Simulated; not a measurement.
# AlN under biaxial strain, [001] free

How do the gap, the valleys and the masses of AlN change in a film strained to its substrate, grown along [001]? The cell was relaxed beforehand at this level; its volume lies 2.4 % under that of the starting entry.

Program: an electronic-structure code. Level of theory: DFT r2SCAN, scalar-relativistic, plane waves, PAW; PAW set soft_1. Results are calculated unless marked as measured.

## (1) Set-up

The structure is cubic, space group Fm-3m (No. 225). Conventional cell: a = 4.037 Å, b = 4.037 Å, c = 4.037 Å, α = 90.00°, β = 90.00°, γ = 90.00°. Nearest to Al lie 6 N at 2.02 Å. N has 6 Al at 2.02 Å nearest. Farther neighbours and most contacts between anions are not listed.

## (2) Tight relaxation

The runs that follow take small differences, which need a base closer to rest than an ordinary relaxation gives.

File input.yaml:

```yaml
crystal:
  lattice:
    - [0.0, 2.0182883827, 2.0182883827]
    - [2.0182883827, 0.0, 2.0182883827]
    - [2.0182883827, 2.0182883827, 0.0]
  atoms:
    - { symbol: Al, position: [0.5, 0.5, 0.5] }
    - { symbol: "N", position: [0.0, 0.0, 0.0] }
kpoints:
  mp_grid: { grid: [8, 8, 8] }
hamiltonian:
  xc: r2scan
  pseudopotentials: { kind: paw, paw: { folder: soft_1 } }
scf:
  occupations: { method: fixed }
output:
  forces: true
  stress: true
  eigenvalues: true
basis:
  ecutwfc: 600.0
relax:
  adjacent_minimum: "off"
  f_tol: 0.001
  max_steps: 60
  cell: { stress_tol: 0.01 }
```

The run is started by

```
dft run input.yaml --threads 4 --pin off --max-ram 9216MiB --backend cpu --events-out ev --progress --plain --runs-dir out
```

Numbers of over 12 decimals in the logs are rounded to 6 here.

The log of the run:

```text
Engine: dft, aarch64-unknown-linux-gnu
Pseudopotentials: kind: paw
Pseudopotential: Al, paw, valence charge 3, recommended cutoff 500 eV (meta_gga), soft_1/Al.paw
Pseudopotential: N, paw, valence charge 5, recommended cutoff 500 eV (meta_gga), soft_1/N.paw
Functional definition: r2SCAN
  parameter k0 = 0.174
  parameter k1 = 0.065
  parameter a1 = 4.9479
[...]
--- Relaxed structure (1 steps of the walk, 1 accepted, 1 SCFs on fresh bases) ---
  F+E_penalty+E_count = -928.15714929 eV   max|allowed force component| = 2.169e-30 eV/Å   (the final SCF, on the basis selected at the relaxed cell)
  cell:  # Å, volume = 16.4429 Å³
    - [0.0, 2.0182883827, 2.0182883827]
    - [2.0182883827, 0.0, 2.0182883827]
    - [2.0182883827, 2.0182883827, 0.0]
  atoms:
    - { symbol: Al, position: [0.500000, 0.500000, 0.500000] }
    - { symbol: N, position: [0.0, 0.0, 0.0] }
[key lines of the parts left out:]
SCF converged after 4 iterations
Free energy (F): -928.157149 eV
Fermi energy:    11.098577 eV
P = ⅓ Tr σ = -0.0099 GPa (-0.099 kbar)
```

Elapsed: 0.99 s, on 4 threads of Arm Neoverse V1, shared host; peak memory 0.32 GiB.

Little changed from the start: no atom moved by 0.005 Å and no cell edge by 0.1 %.

Numbers from this step:

```
free energy                         : -928.1571 eV
pressure                            : -0.009908 GPa
energy per atom                     : -464.0786 eV
volume per atom                     : 8.221 Å³/atom
VBM k                               : 0, 0, 0
CBM k                               : 0, -0.5, -0.5
gap on the ground-state mesh        : 5.524 eV
direct gap on the ground-state mesh : 6.535 eV
```

## (3) Cell, strain +0 %

A self-consistent run at this geometry gives its density, potential and energy.

The unstrained member of the series.

Changes to input.yaml since step 2:

```diff
@@ -14,3 +14,3 @@
 scf:
-  occupations: { method: fixed }
+  occupations: { method: gaussian, width: 0.02 }
 output:
@@ -21,6 +21 @@
   ecutwfc: 600.0
-relax:
-  adjacent_minimum: "off"
-  f_tol: 0.001
-  max_steps: 60
-  cell: { stress_tol: 0.01 }
```

The log of the run:

```text
[...]
Crystal: 2 atoms, lattice volume = 16.443 Å³
Basis set: ecut = 600 eV, 537 PW (Γ), exchange–correlation on 96×96×96 points (64 copies of the dense FFT grid, shifted against one another)
Bands: 8, of which v1, the nominal top of the filled ones, is band 4 counted from 1 (3 counted from 0)
Symmetry: 48 space group operations
[...]
k-points: 29 of 512
[...]
Free energy (F): -928.157149 eV
[...]
Internal energy: -928.157149 eV  (E = F + TS)
E sigma→0 (E₀):  -928.157149 eV
Fermi energy:    13.860780 eV
[...]
--- Stress (GPa, compression-positive) ---
       -0.009773       0.000000      -0.000000
        0.000000      -0.009773       0.000000
       -0.000000      -0.000000      -0.009773
  P = ⅓ Tr σ = -0.0098 GPa (-0.098 kbar)
--- Band table (eV; the first three rows and the last of 29) ---
[...]
[key lines of the parts left out:]
SCF converged after 7 iterations
```

The job ended after 0.58 s (4 threads; peak memory 0.31 GiB; 1.6 s of CPU time).

The pressure is -0.01 GPa.

The run ends at a pressure of -0.01 GPa.

## (4) Band edges, strain +0 %

The curvature is taken from levels at small steps around each extremum, in 13 directions and at two step lengths.

input.yaml, the sections that differ from step 3:

```yaml
scf:
  occupations: { method: gaussian, width: 0.01 }
  n_extra_bands: 8
output:
  eigenvalues: true
  eigenstates:
    kpoints:
      - [0.0, -0.5, -0.5]
      - [0.0, -0.497430235, -0.497430235]
      - [0.002569765, -0.5, -0.497430235]
      - [0.002569765, -0.497430235, -0.5]
      - [0.001817098, -0.498182902, -0.496365804]
      - [-0.001817098, -0.498182902, -0.5]
      - [0.001817098, -0.496365804, -0.498182902]
      - [-0.001817098, -0.5, -0.498182902]
      [... 98 more points cut here ...]
checkpoint:
  read: start.run
  write: ck
  compress: false
  write_wavefunctions: false
  write_every: 100000
# crystal, kpoints, hamiltonian, basis: as in step 3
```

The log of the run:

```text
[...]
Crystal: 2 atoms, lattice volume = 16.443 Å³
Basis set: ecut = 600 eV, 537 PW (Γ), exchange–correlation on 96×96×96 points (64 copies of the dense FFT grid, shifted against one another)
Bands: 12, of which v1, the nominal top of the filled ones, is band 4 counted from 1 (3 counted from 0)
Symmetry: 48 space group operations
[...]
k-points: 29 of 512
[...]
Fermi energy:    13.860764 eV
[...]
--- Band table (eV; the first three rows and the last of 29) ---
  k-point 0: bands = [-7.3332, 11.0986, 11.0986, 11.0986, 17.6335, 24.0189, 24.0189, 24.0189, ... 4 higher]
  k-point 1: bands = [-7.0085, 9.5737, 10.9003, 10.9003, 18.5081, 22.9704, 24.4830, 24.4830, ... 4 higher]
  k-point 2: bands = [-6.0897, 6.6484, 10.4687, 10.4687, 18.8240, 23.3016, 24.3565, 24.3565, ... 4 higher]
  k-point 28: bands = [-2.9649, 5.2584, 5.2584, 7.1419, 20.1979, 22.7978, 22.7978, 24.4659, ... 4 higher]
[key lines of the parts left out:]
SCF converged after 2 iterations
Free energy (F): -928.157149 eV
```

It took 0.84 s on 4 threads; peak memory 0.28 GiB; 2.6 s of CPU time.

Principal masses from central differences at 0.008 and 0.03 1/Å; none where several bands meet, where no mass tensor could be fitted or where the gap at the point is too small for a parabola. Band extrema:

| band | point | k1 | k2 | k3 | valleys in the zone | degeneracy | E - E_VBM (eV) | direct gap there (eV) | m1 (m_e) | m2 (m_e) | m3 (m_e) | DOS mass of one valley (m_e) | conductivity mass (m_e) | non-parabolicity (1/eV) |
| --- | --- | --- | --- | --- | --- | --- | --- | --- | --- | --- | --- | --- | --- | --- |
| conduction | X | 0 | -0.5 | -0.5 | 3 | 1 | 5.524 | 8.429 | 0.346 | 0.346 | 0.598 | 0.415 | 0.403 | - |
| valence | Γ | 0 | 0 | 0 | 1 | 3 | 0 | 6.535 | - | - | - | - | - | - |

The gap is 5.524 eV. Spin–orbit coupling, left out, would remix the top valence bands.

## (5) Cell, strain -0.5 %

The strain in the plane is imposed. The free axis is adjusted in a few runs until its stress vanishes, with the ions relaxed where symmetry leaves them free; the last run is shown.

The cell differs from the one that the last finished run ended in (c 2.854 → 2.840 Å, γ 60.0 → 59.7°; other edges change by under 0.2 %).

input.yaml, the sections that differ from step 4:

```yaml
crystal:
  lattice:
    - [0.0, 2.0081969408, 2.0261595524]
    - [2.0081969408, 0.0, 2.0261595524]
    - [2.0081969408, 2.0081969408, 0.0]
  atoms:
    - { symbol: Al, position: [0.5, 0.5, 0.5] }
    - { symbol: "N", position: [0.0, 0.0, 0.0] }
scf:
  occupations: { method: gaussian, width: 0.02 }
output:
  forces: true
  stress: true
  eigenvalues: true
# kpoints, hamiltonian, basis: as in step 4
# checkpoint: removed
```

The log of the run:

```text
[...]
Crystal: 2 atoms, lattice volume = 16.342 Å³
Basis set: ecut = 600 eV, 537 PW (Γ), exchange–correlation on 96×96×96 points (64 copies of the dense FFT grid, shifted against one another)
Bands: 8, of which v1, the nominal top of the filled ones, is band 4 counted from 1 (3 counted from 0)
Symmetry: 16 space group operations
[...]
k-points: 59 of 512
[...]
Free energy (F): -928.155831 eV
[...]
Internal energy: -928.155831 eV  (E = F + TS)
E sigma→0 (E₀):  -928.155831 eV
Fermi energy:    13.986870 eV
[...]
--- Stress (GPa, compression-positive) ---
        2.618232       0.000000       0.000000
        0.000000       2.618232       0.000000
        0.000000      -0.000000      -0.004398
  P = ⅓ Tr σ = 1.7440 GPa (17.440 kbar)
--- Band table (eV; the first three rows and the last of 59) ---
[...]
[key lines of the parts left out:]
SCF converged after 7 iterations
```

It took 0.79 s on 4 threads; peak memory 0.32 GiB; 2.5 s of CPU time.

With a free strain of +0.39 %, built into this cell, the stress on the free axis is gone.

## (6) Band edges, strain -0.5 %

input.yaml, the sections that differ from step 5:

```yaml
scf:
  occupations: { method: gaussian, width: 0.01 }
  n_extra_bands: 8
output:
  eigenvalues: true
  eigenstates:
    kpoints:
      - [0.0, 0.5, 0.5]
      - [0.0, 0.502556916, 0.502556916]
      - [0.002556916, 0.5, 0.502556916]
      - [0.002579786, 0.502579786, 0.5]
      - [0.001808012, 0.501808012, 0.503616025]
      - [-0.001808012, 0.501808012, 0.5]
      - [0.001824185, 0.503632197, 0.501808012]
      - [-0.001824185, 0.499983828, 0.501808012]
      [... 151 more points cut here ...]
checkpoint:
  read: start.run
  write: ck
  compress: false
  write_wavefunctions: false
  write_every: 100000
# crystal, kpoints, hamiltonian, basis: as in step 5
```

The log of the run:

```text
[...]
Crystal: 2 atoms, lattice volume = 16.342 Å³
Basis set: ecut = 600 eV, 537 PW (Γ), exchange–correlation on 96×96×96 points (64 copies of the dense FFT grid, shifted against one another)
Bands: 12, of which v1, the nominal top of the filled ones, is band 4 counted from 1 (3 counted from 0)
Symmetry: 16 space group operations
[...]
k-points: 59 of 512
[...]
Fermi energy:    13.986872 eV
[...]
--- Band table (eV; the first three rows and the last of 59) ---
  k-point 0: bands = [-7.3026, 11.1638, 11.1638, 11.2287, 17.8112, 24.0430, 24.1700, 24.1700, ... 4 higher]
  k-point 1: bands = [-6.9760, 9.6576, 10.9708, 10.9998, 18.6794, 23.0811, 24.5471, 24.6463, ... 4 higher]
  k-point 2: bands = [-6.0512, 6.7206, 10.5478, 10.5501, 18.9666, 23.4445, 24.3908, 24.5901, ... 4 higher]
  k-point 58: bands = [-3.1011, 3.5503, 8.3105, 8.3105, 16.8315, 17.2244, 26.6396, 30.1513, ... 4 higher]
[key lines of the parts left out:]
SCF converged after 2 iterations
Free energy (F): -928.155831 eV
```

Run time: 1.2 s. Hardware: 4 threads; peak memory 0.3 GiB.

Principal masses from central differences at 0.008 and 0.03 1/Å; none where several bands meet, where no mass tensor could be fitted or where the gap at the point is too small for a parabola; none for the valence maximum, since another band lies close below it and the curvature changes within a few kT or between the two step lengths. Band extrema:

| band | point | k1 | k2 | k3 | valleys in the zone | degeneracy | E - E_VBM (eV) | direct gap there (eV) | m1 (m_e) | m2 (m_e) | m3 (m_e) | DOS mass of one valley (m_e) | conductivity mass (m_e) | non-parabolicity (1/eV) |
| --- | --- | --- | --- | --- | --- | --- | --- | --- | --- | --- | --- | --- | --- | --- |
| conduction | X | 0 | 0.5 | 0.5 | 2 | 1 | 5.516 | 8.443 | 0.34 | 0.343 | 0.567 | 0.404 | 0.394 | - |
| conduction | X | 0.5 | 0.5 | 0 | 1 | 1 | 5.603 | 8.521 | 0.339 | 0.339 | 0.581 | 0.406 | 0.394 | - |
| valence | Γ | 0 | 0 | 0 | 1 | 1 | 0 | 6.582 | - | - | - | - | - | - |

The gap is 5.516 eV, -8 meV against the first member of the series.

## (7) Cell, strain +0.5 %

The cell differs from the one that the last finished run ended in (c 2.840 → 2.869 Å, α 60.1 → 59.9°, β 60.1 → 59.9°, γ 59.7 → 60.3°; other edges change by under 0.2 %).

input.yaml, the sections that differ from step 6:

```yaml
crystal:
  lattice:
    - [0.0, 2.0283798246, 2.0106016236]
    - [2.0283798246, 0.0, 2.0106016236]
    - [2.0283798246, 2.0283798246, 0.0]
  atoms:
    - { symbol: Al, position: [0.5, 0.5, 0.5] }
    - { symbol: "N", position: [0.0, 0.0, 0.0] }
scf:
  occupations: { method: gaussian, width: 0.02 }
output:
  forces: true
  stress: true
  eigenvalues: true
# kpoints, hamiltonian, basis: as in step 6
# checkpoint: removed
```

The log of the run:

```text
[...]
Crystal: 2 atoms, lattice volume = 16.545 Å³
Basis set: ecut = 600 eV, 537 PW (Γ), exchange–correlation on 96×96×96 points (64 copies of the dense FFT grid, shifted against one another)
Bands: 8, of which v1, the nominal top of the filled ones, is band 4 counted from 1 (3 counted from 0)
Symmetry: 16 space group operations
[...]
k-points: 59 of 512
[...]
Free energy (F): -928.155870 eV
[...]
Internal energy: -928.155870 eV  (E = F + TS)
E sigma→0 (E₀):  -928.155870 eV
Fermi energy:    13.726379 eV
[...]
--- Stress (GPa, compression-positive) ---
       -2.473049       0.000000       0.000000
        0.000000      -2.473049       0.000000
        0.000000       0.000000      -0.002644
  P = ⅓ Tr σ = -1.6496 GPa (-16.496 kbar)
--- Band table (eV; the first three rows and the last of 59) ---
[...]
[key lines of the parts left out:]
SCF converged after 7 iterations
```

It took 0.78 s on 4 threads; peak memory 0.32 GiB.

With a free strain of -0.38 %, built into this cell, the stress on the free axis is gone.

## (8) Band edges, strain +0.5 %

input.yaml, the sections that differ from step 7:

```yaml
scf:
  occupations: { method: gaussian, width: 0.01 }
  n_extra_bands: 8
output:
  eigenvalues: true
  eigenstates:
    kpoints:
      - [0.0, 0.5, 0.5]
      - [0.0, 0.502582613, 0.502582613]
      - [0.002582613, 0.5, 0.502582613]
      - [0.002559977, 0.502559977, 0.5]
      - [0.001826183, 0.501826183, 0.503652367]
      - [-0.001826183, 0.501826183, 0.5]
      - [0.001810177, 0.503636361, 0.501826183]
      - [-0.001810177, 0.500016006, 0.501826183]
      [... 151 more points cut here ...]
checkpoint:
  read: start.run
  write: ck
  compress: false
  write_wavefunctions: false
  write_every: 100000
# crystal, kpoints, hamiltonian, basis: as in step 7
```

The log of the run:

```text
[...]
Crystal: 2 atoms, lattice volume = 16.545 Å³
Basis set: ecut = 600 eV, 537 PW (Γ), exchange–correlation on 96×96×96 points (64 copies of the dense FFT grid, shifted against one another)
Bands: 12, of which v1, the nominal top of the filled ones, is band 4 counted from 1 (3 counted from 0)
Symmetry: 16 space group operations
[...]
k-points: 59 of 512
[...]
Fermi energy:    13.726350 eV
[...]
--- Band table (eV; the first three rows and the last of 59) ---
  k-point 0: bands = [-7.3643, 10.9669, 11.0331, 11.0331, 17.4525, 23.8705, 23.8705, 23.9948, ... 4 higher]
  k-point 1: bands = [-7.0416, 9.4875, 10.8009, 10.8295, 18.3336, 22.8594, 24.3213, 24.4188, ... 4 higher]
  k-point 2: bands = [-6.1286, 6.5752, 10.3872, 10.3882, 18.6778, 23.1566, 24.1249, 24.3239, ... 4 higher]
  k-point 58: bands = [-3.1308, 3.5117, 8.0784, 8.0784, 16.4196, 16.9560, 26.4595, 29.6430, ... 4 higher]
[key lines of the parts left out:]
SCF converged after 2 iterations
Free energy (F): -928.155870 eV
```

Run time: 1.2 s. Hardware: 4 threads; peak memory 0.3 GiB; 3.9 s of CPU time.

Principal masses from central differences at 0.008 and 0.03 1/Å; none where several bands meet, where no mass tensor could be fitted or where the gap at the point is too small for a parabola. Band extrema:

| band | point | k1 | k2 | k3 | valleys in the zone | degeneracy | E - E_VBM (eV) | direct gap there (eV) | m1 (m_e) | m2 (m_e) | m3 (m_e) | DOS mass of one valley (m_e) | conductivity mass (m_e) | non-parabolicity (1/eV) |
| --- | --- | --- | --- | --- | --- | --- | --- | --- | --- | --- | --- | --- | --- | --- |
| conduction | X | 0 | 0.5 | 0.5 | 2 | 1 | 5.469 | 8.298 | 0.336 | 0.339 | 0.574 | 0.403 | 0.391 | - |
| conduction | X | 0.5 | 0.5 | 0 | 1 | 1 | 5.386 | 8.341 | 0.34 | 0.34 | 0.561 | 0.401 | 0.391 | - |
| valence | Γ | 0 | 0 | 0 | 1 | 2 | 0 | 6.419 | - | - | - | - | - | - |

The gap is 5.386 eV, -138 meV against the first member of the series.

## (9) Cell, strain -1 %

The cell differs from the one that the last finished run ended in (c 2.869 → 2.826 Å, α 59.9 → 60.3°, β 59.9 → 60.3°, γ 60.3 → 59.4°; other edges change by under 0.2 %).

input.yaml, the sections that differ from step 8:

```yaml
crystal:
  lattice:
    - [0.0, 1.9981054989, 2.0342664615]
    - [1.9981054989, 0.0, 2.0342664615]
    - [1.9981054989, 1.9981054989, 0.0]
  atoms:
    - { symbol: Al, position: [0.5, 0.5, 0.5] }
    - { symbol: "N", position: [0.0, 0.0, 0.0] }
scf:
  occupations: { method: gaussian, width: 0.02 }
output:
  forces: true
  stress: true
  eigenvalues: true
# kpoints, hamiltonian, basis: as in step 8
# checkpoint: removed
```

The log of the run:

```text
[...]
Crystal: 2 atoms, lattice volume = 16.243 Å³
Basis set: ecut = 600 eV, 533 PW (Γ), exchange–correlation on 96×96×96 points (64 copies of the dense FFT grid, shifted against one another)
Bands: 8, of which v1, the nominal top of the filled ones, is band 4 counted from 1 (3 counted from 0)
Symmetry: 16 space group operations
[...]
k-points: 59 of 512
[...]
Free energy (F): -928.151730 eV
[...]
Internal energy: -928.151730 eV  (E = F + TS)
E sigma→0 (E₀):  -928.151730 eV
Fermi energy:    14.112119 eV
[...]
--- Stress (GPa, compression-positive) ---
        5.413341       0.000000       0.000000
        0.000000       5.413341       0.000000
        0.000000      -0.000000       0.002900
  P = ⅓ Tr σ = 3.6099 GPa (36.099 kbar)
--- Band table (eV; the first three rows and the last of 59) ---
[...]
[key lines of the parts left out:]
SCF converged after 7 iterations
```

Run time: 0.79 s. Hardware: 4 threads; peak memory 0.32 GiB.

With a free strain of +0.79 %, built into this cell, the stress on the free axis is gone.

(Continued in part 2 of 3.)

[Launcher and loader lines and one remark on files are left out of these logs.]

[Logs are printed without paths, hosts, clocks, repeated set-up lines and the standing remarks that a program may print on its own settings, such as how far it seeks lower states.]

[Hosts, paths, dates, database ids (printed as entryN), source tags and the programs' standing remarks are cut or masked in the printed files.]
